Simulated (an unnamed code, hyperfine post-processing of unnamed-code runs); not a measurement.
# 7Li NMR of paramagnetic LiFeF3, part 2 of 2

Aim: the shifts that the unpaired electrons of Fe give to the NMR lines of 7Li and 19F in LiFeF3 at 320 K.

DFT, r2SCAN, plane-wave PAW, default files, collinear spin, scalar-relativistic.

So far. Step 2 (Saturated spin state): Spin density in the ac plane at fractional y = 0.002, with atoms of F and Li within 0.2 Å of it.

In doubt: where a d or f shell is part filled, a hybrid can land on a higher state (unnamed code), so the values of those runs are not to be relied on.

**3. One ion reversed at a time**

Above the ordering point the moments are not free: their couplings set the Weiss constant, which scales every shift. Reversing one ion measures these couplings, and shows at once how much of each shift that ion sends.

input.yaml

```yaml
crystal:
  lattice:
    - [4.8318590516, 0.0, 0.0]
    - [0.0117096183, 5.0634378987, 0.0]
    - [0.0081617274, 2.4401336308, 4.4508803365]
  atoms:
    - { symbol: Fe, position: [0.4314311606, 0.6649974152, 0.6679658497], spin: -3.5 }
    - { symbol: Fe, position: [0.9314549889, 0.3351830034, 0.3317771795], spin: 3.5 }
    - { symbol: F, position: [0.1733133586, 0.6698698702, 0.3146400557] }
    - { symbol: F, position: [0.189428993, 0.984663978, 0.683371742] }
    - { symbol: F, position: [0.6816404972, 0.6955862948, 1.0003718575] }
    - { symbol: F, position: [0.1813797102, 0.3044395252, -0.0006035817] }
    - { symbol: F, position: [0.6897023134, 0.0157719675, 0.3167004242] }
    - { symbol: F, position: [0.6734455791, 0.329589229, 0.6855468122] }
    - { symbol: Li, position: [0.9323466831, 1.0021491746, 0.990232309] }
    - { symbol: Li, position: [0.4324557159, 0.9976515421, 0.0100953517] }
magnetization:
  spin_polarized: true
kpoints:
  mp_grid: { grid: [5, 6, 6] }
scf:
  lower_state_search: "off"
  occupations: { method: fermi_dirac, width: 0.02 }
hamiltonian:
  xc: r2scan
output:
  efg: { contact_densities: true, quadrupole_moments_barn: { Li: -0.0401 } }
  forces: false
```

Run with:

```console
$ dft run input.yaml --threads 4 --pin off --max-ram 8192MiB --backend cpu --events-out ev --progress --plain --runs-dir out
```

The program printed:

```text
[a pick of lines, long numbers rounded; other set-up, energy and force rows are left out]
[...]
atom   1  Fe V_zz =   +16.898518   η = 0.0745   by run symmetry: allowed
[...]
atom   2  Fe V_zz =   +17.040327   η = 0.0692   by run symmetry: allowed
[...]
atom   3  F  V_zz =    +6.293457   η = 0.8116   by run symmetry: allowed
[...]
atom   4  F  V_zz =    +6.398334   η = 0.7099   by run symmetry: allowed
[...]
atom   5  F  V_zz =    -5.864334   η = 0.9337   by run symmetry: allowed
[...]
atom   6  F  V_zz =    -5.860169   η = 0.9316   by run symmetry: allowed
[...]
atom   7  F  V_zz =    +6.427025   η = 0.7053   by run symmetry: allowed
[...]
atom   8  F  V_zz =    +6.250596   η = 0.8200   by run symmetry: allowed
[...]
atom   9  Li V_zz =    -0.093756   η = 0.6840   by run symmetry: allowed   C_q = +0.0909 MHz
[...]
atom  10  Li V_zz =    -0.097666   η = 0.6266   by run symmetry: allowed   C_q = +0.0947 MHz
[...]
```

The job ended after 3.1 min (4 threads of Arm Neoverse V2, shared host; peak memory 1.4 GiB; 12 min of CPU time).

The parallel state has -14249.5695 eV at zero smearing. Each flip reverses one ion with all its periodic images. It gives an energy and, by half the change of the contact field, the share of that set of ions in each shift at 320 K (ppm; atoms of one site can get unlike shares):

| atom reversed | energy (eV) | change (meV) | Li | F(1) | F(2) | F(3) |
| --- | --- | --- | --- | --- | --- | --- |
| Fe1 | -14249.6049 | -35.4 | -50 / 323 | 12800 / 14800 | 12600 / 14800 | 13400 / 13500 |
| Fe2 | -14249.6049 | -35.4 | -51 / 324 | 12900 / 14800 | 12700 / 14900 | 13400 / 13600 |

In mean-field theory Θ = ΔE (S + 1) / (6 S k_B), as a plain mean over the flips, not weighted by how often each ion occurs: Θ = -103 K. Couplings between an ion and its own images are missing, but in this cell they lie beyond the nearest magnetic neighbours. Θ = 0 is used for the shifts.

**4. Other levels of theory**

Spin transfer to the ligands hangs on how far the functional delocalises the open shell, so other levels show how much the fields depend on it.

Contact fields (T) with all moments parallel; times on 4 threads of Arm Neoverse V2, shared host. HSE06 ran on a 4×4×4 mesh, against 5×6×6 for the first row. r2SCANh ran on a 4×4×4 mesh, against 5×6×6 for the first row. Each level takes the cutoff that its files ask for.

| level | moment (μB) | time | Li | F(1) | F(2) | F(3) |
| --- | --- | --- | --- | --- | --- | --- |
| r2SCAN | 8.00 | 3.4 min | 0.0649 | 6.59 | 6.55 | 6.42 |
| r2SCAN +U Fe 2 eV | 8.00 | 4.6 min | 0.0580 | 6.14 | 6.09 | 5.91 |
| PBEsol +U Fe 5.3 eV | 8.00 | 2 min | 0.0694 | 4.89 | 4.85 | 5.00 |
| HSE06 (in doubt) | 8.00 | 5.8 min | 0.0499 | 5.68 | 5.63 | 5.67 |
| r2SCANh (in doubt) | 8.00 | 6.3 min | 0.0514 | 6.40 | 6.35 | 6.17 |

**5. Scaling to the paramagnet**

The shift is δ = B · g μB (S + 1) / (3 k_B (T − Θ)) with g = 2; at 320 K and Θ = 0 K one tesla gives 4198 ppm. The anisotropy is a sum over point dipoles on the Fe ions, scaled alike; on atoms bound to Fe, spin in their own p shell adds an anisotropy that this leaves out.

| site | nucleus | δ_iso (ppm) | with the calculated Θ | reduced anisotropy (ppm) | asymmetry |
| --- | --- | --- | --- | --- | --- |
| Li | 7Li | 272 | 206 | -1310 | 0.05 |
| F(1) | 19F | 27700 | 20900 | 4240 | 0.23 |
| F(2) | 19F | 27500 | 20800 | 4320 | 0.20 |
| F(3) | 19F | 27000 | 20400 | 3690 | 0.29 |

The reduced anisotropy is δ_zz − δ_iso, with zz the principal value farthest from δ_iso. The Weiss constant adds its own doubt: exchange couplings from semilocal functionals can miss even their sign, and a Θ lower by 100 K would lower every shift by 24 %.

7Li MAS at 11.7 T (193.6 MHz), 62.5 kHz, 320 K; contact and dipolar shift alone, no orbital or quadrupolar part; lines under 1.5 % of the strongest are left out. NMR lines, with heights relative to the strongest:

| position (ppm) | label | intensity |
| --- | --- | --- |
| -1341.6 | Li -5 | 2.2 |
| -1018.8 | Li -4 | 8.9 |
| -696.0 | Li -3 | 20 |
| -373.2 | Li -2 | 47 |
| -50.4 | Li -1 | 18 |
| 272.4 | Li centre | 47 |
| 595.2 | Li +1 | 100 |
| 918.0 | Li +2 | 47 |
| 1240.8 | Li +3 | 7.0 |

**6. A run that failed**

One trial run was spoilt on purpose (a mesh with a zero or a mesh and a spacing).

input.yaml: that of step 3 with these lines changed.

```diff
@@ -6,4 +6,4 @@
   atoms:
-    - { symbol: Fe, position: [0.4314311606, 0.6649974152, 0.6679658497], spin: -3.5 }
-    - { symbol: Fe, position: [0.9314549889, 0.3351830034, 0.3317771795], spin: 3.5 }
+    - { symbol: Fe, position: [0.4314311606, 0.6649974152, 0.6679658497], spin: 4.0 }
+    - { symbol: Fe, position: [0.9314549889, 0.3351830034, 0.3317771795], spin: 4.0 }
     - { symbol: F, position: [0.1733133586, 0.6698698702, 0.3146400557] }
@@ -19,3 +19,3 @@
 kpoints:
-  mp_grid: { grid: [5, 6, 6] }
+  mp_grid: { grid: [0, 6, 6] }
 scf:
@@ -23,2 +23,3 @@
   occupations: { method: fermi_dirac, width: 0.02 }
+  max_iter: 50
 hamiltonian:
@@ -27,2 +28,2 @@
   efg: { contact_densities: true, quadrupole_moments_barn: { Li: -0.0401 } }
-  forces: false
+  forces: true
```

The program printed:

```text
Error: invalid value for `kpoints.mp_grid.grid`: each dimension must be in 1..=255
```

The job ended after 0.1 s (4 threads; peak memory 0.1 GiB).

The program refused it. It gives no fields.

**7. Summary of results**

```json
{
 "spin of Fe": "2.00",
 "Weiss constant, mean field (rough, not used)": "-103 K",
 "7Li contact shift at 320 K, Θ = 0 K": "272 ppm",
 "19F contact shift at 320 K, Θ = 0 K": "27700, 27500, 27000 ppm"
}
```

At 320 K the Fe moments shift 7Li on Li by 272 ppm, 19F on F(1) by 27700 ppm, 19F on F(2) by 27500 ppm and 19F on F(3) by 27000 ppm, scaled with a pure Curie law. No measured Weiss constant is at hand, and the one from single flips is too rough to scale with, so the shifts are given for a pure Curie law; each 30 K of Θ would move them by about 9 %. The calculated Θ of -103 K would multiply them by 0.76. Over the levels shown that keep the moment and carry no mark, the field at Li runs from 0.0580 T (r2SCAN +U Fe 2 eV) to 0.0694 T (PBEsol +U Fe 5.3 eV). 1 further run of this session (trial settings, or flips that did not finish) is not shown. All this holds only well above the ordering temperature and the strongest exchange, neither of which is computed. The orbital (chemical) shift and the pseudocontact shift from g anisotropy are not included. The moment is taken as spin only; Fe in this state can carry an orbital part, which raises the real effective moment. For anions bound to the magnetic ion the point-dipole anisotropy lacks the spin in their own p orbitals, and their lines are broad and relax fast. The dipole sum is for a spherical crystallite; bulk susceptibility, which broadens real lines, and quadrupolar couplings are left out.

[Logs are printed without paths, hosts, clocks, repeated set-up lines and the standing remarks that a program may print on its own settings, such as how far it seeks lower states.]

[Hosts, paths, dates, database ids (printed as entryN), source tags and the programs' standing remarks are cut or masked in the printed files.]
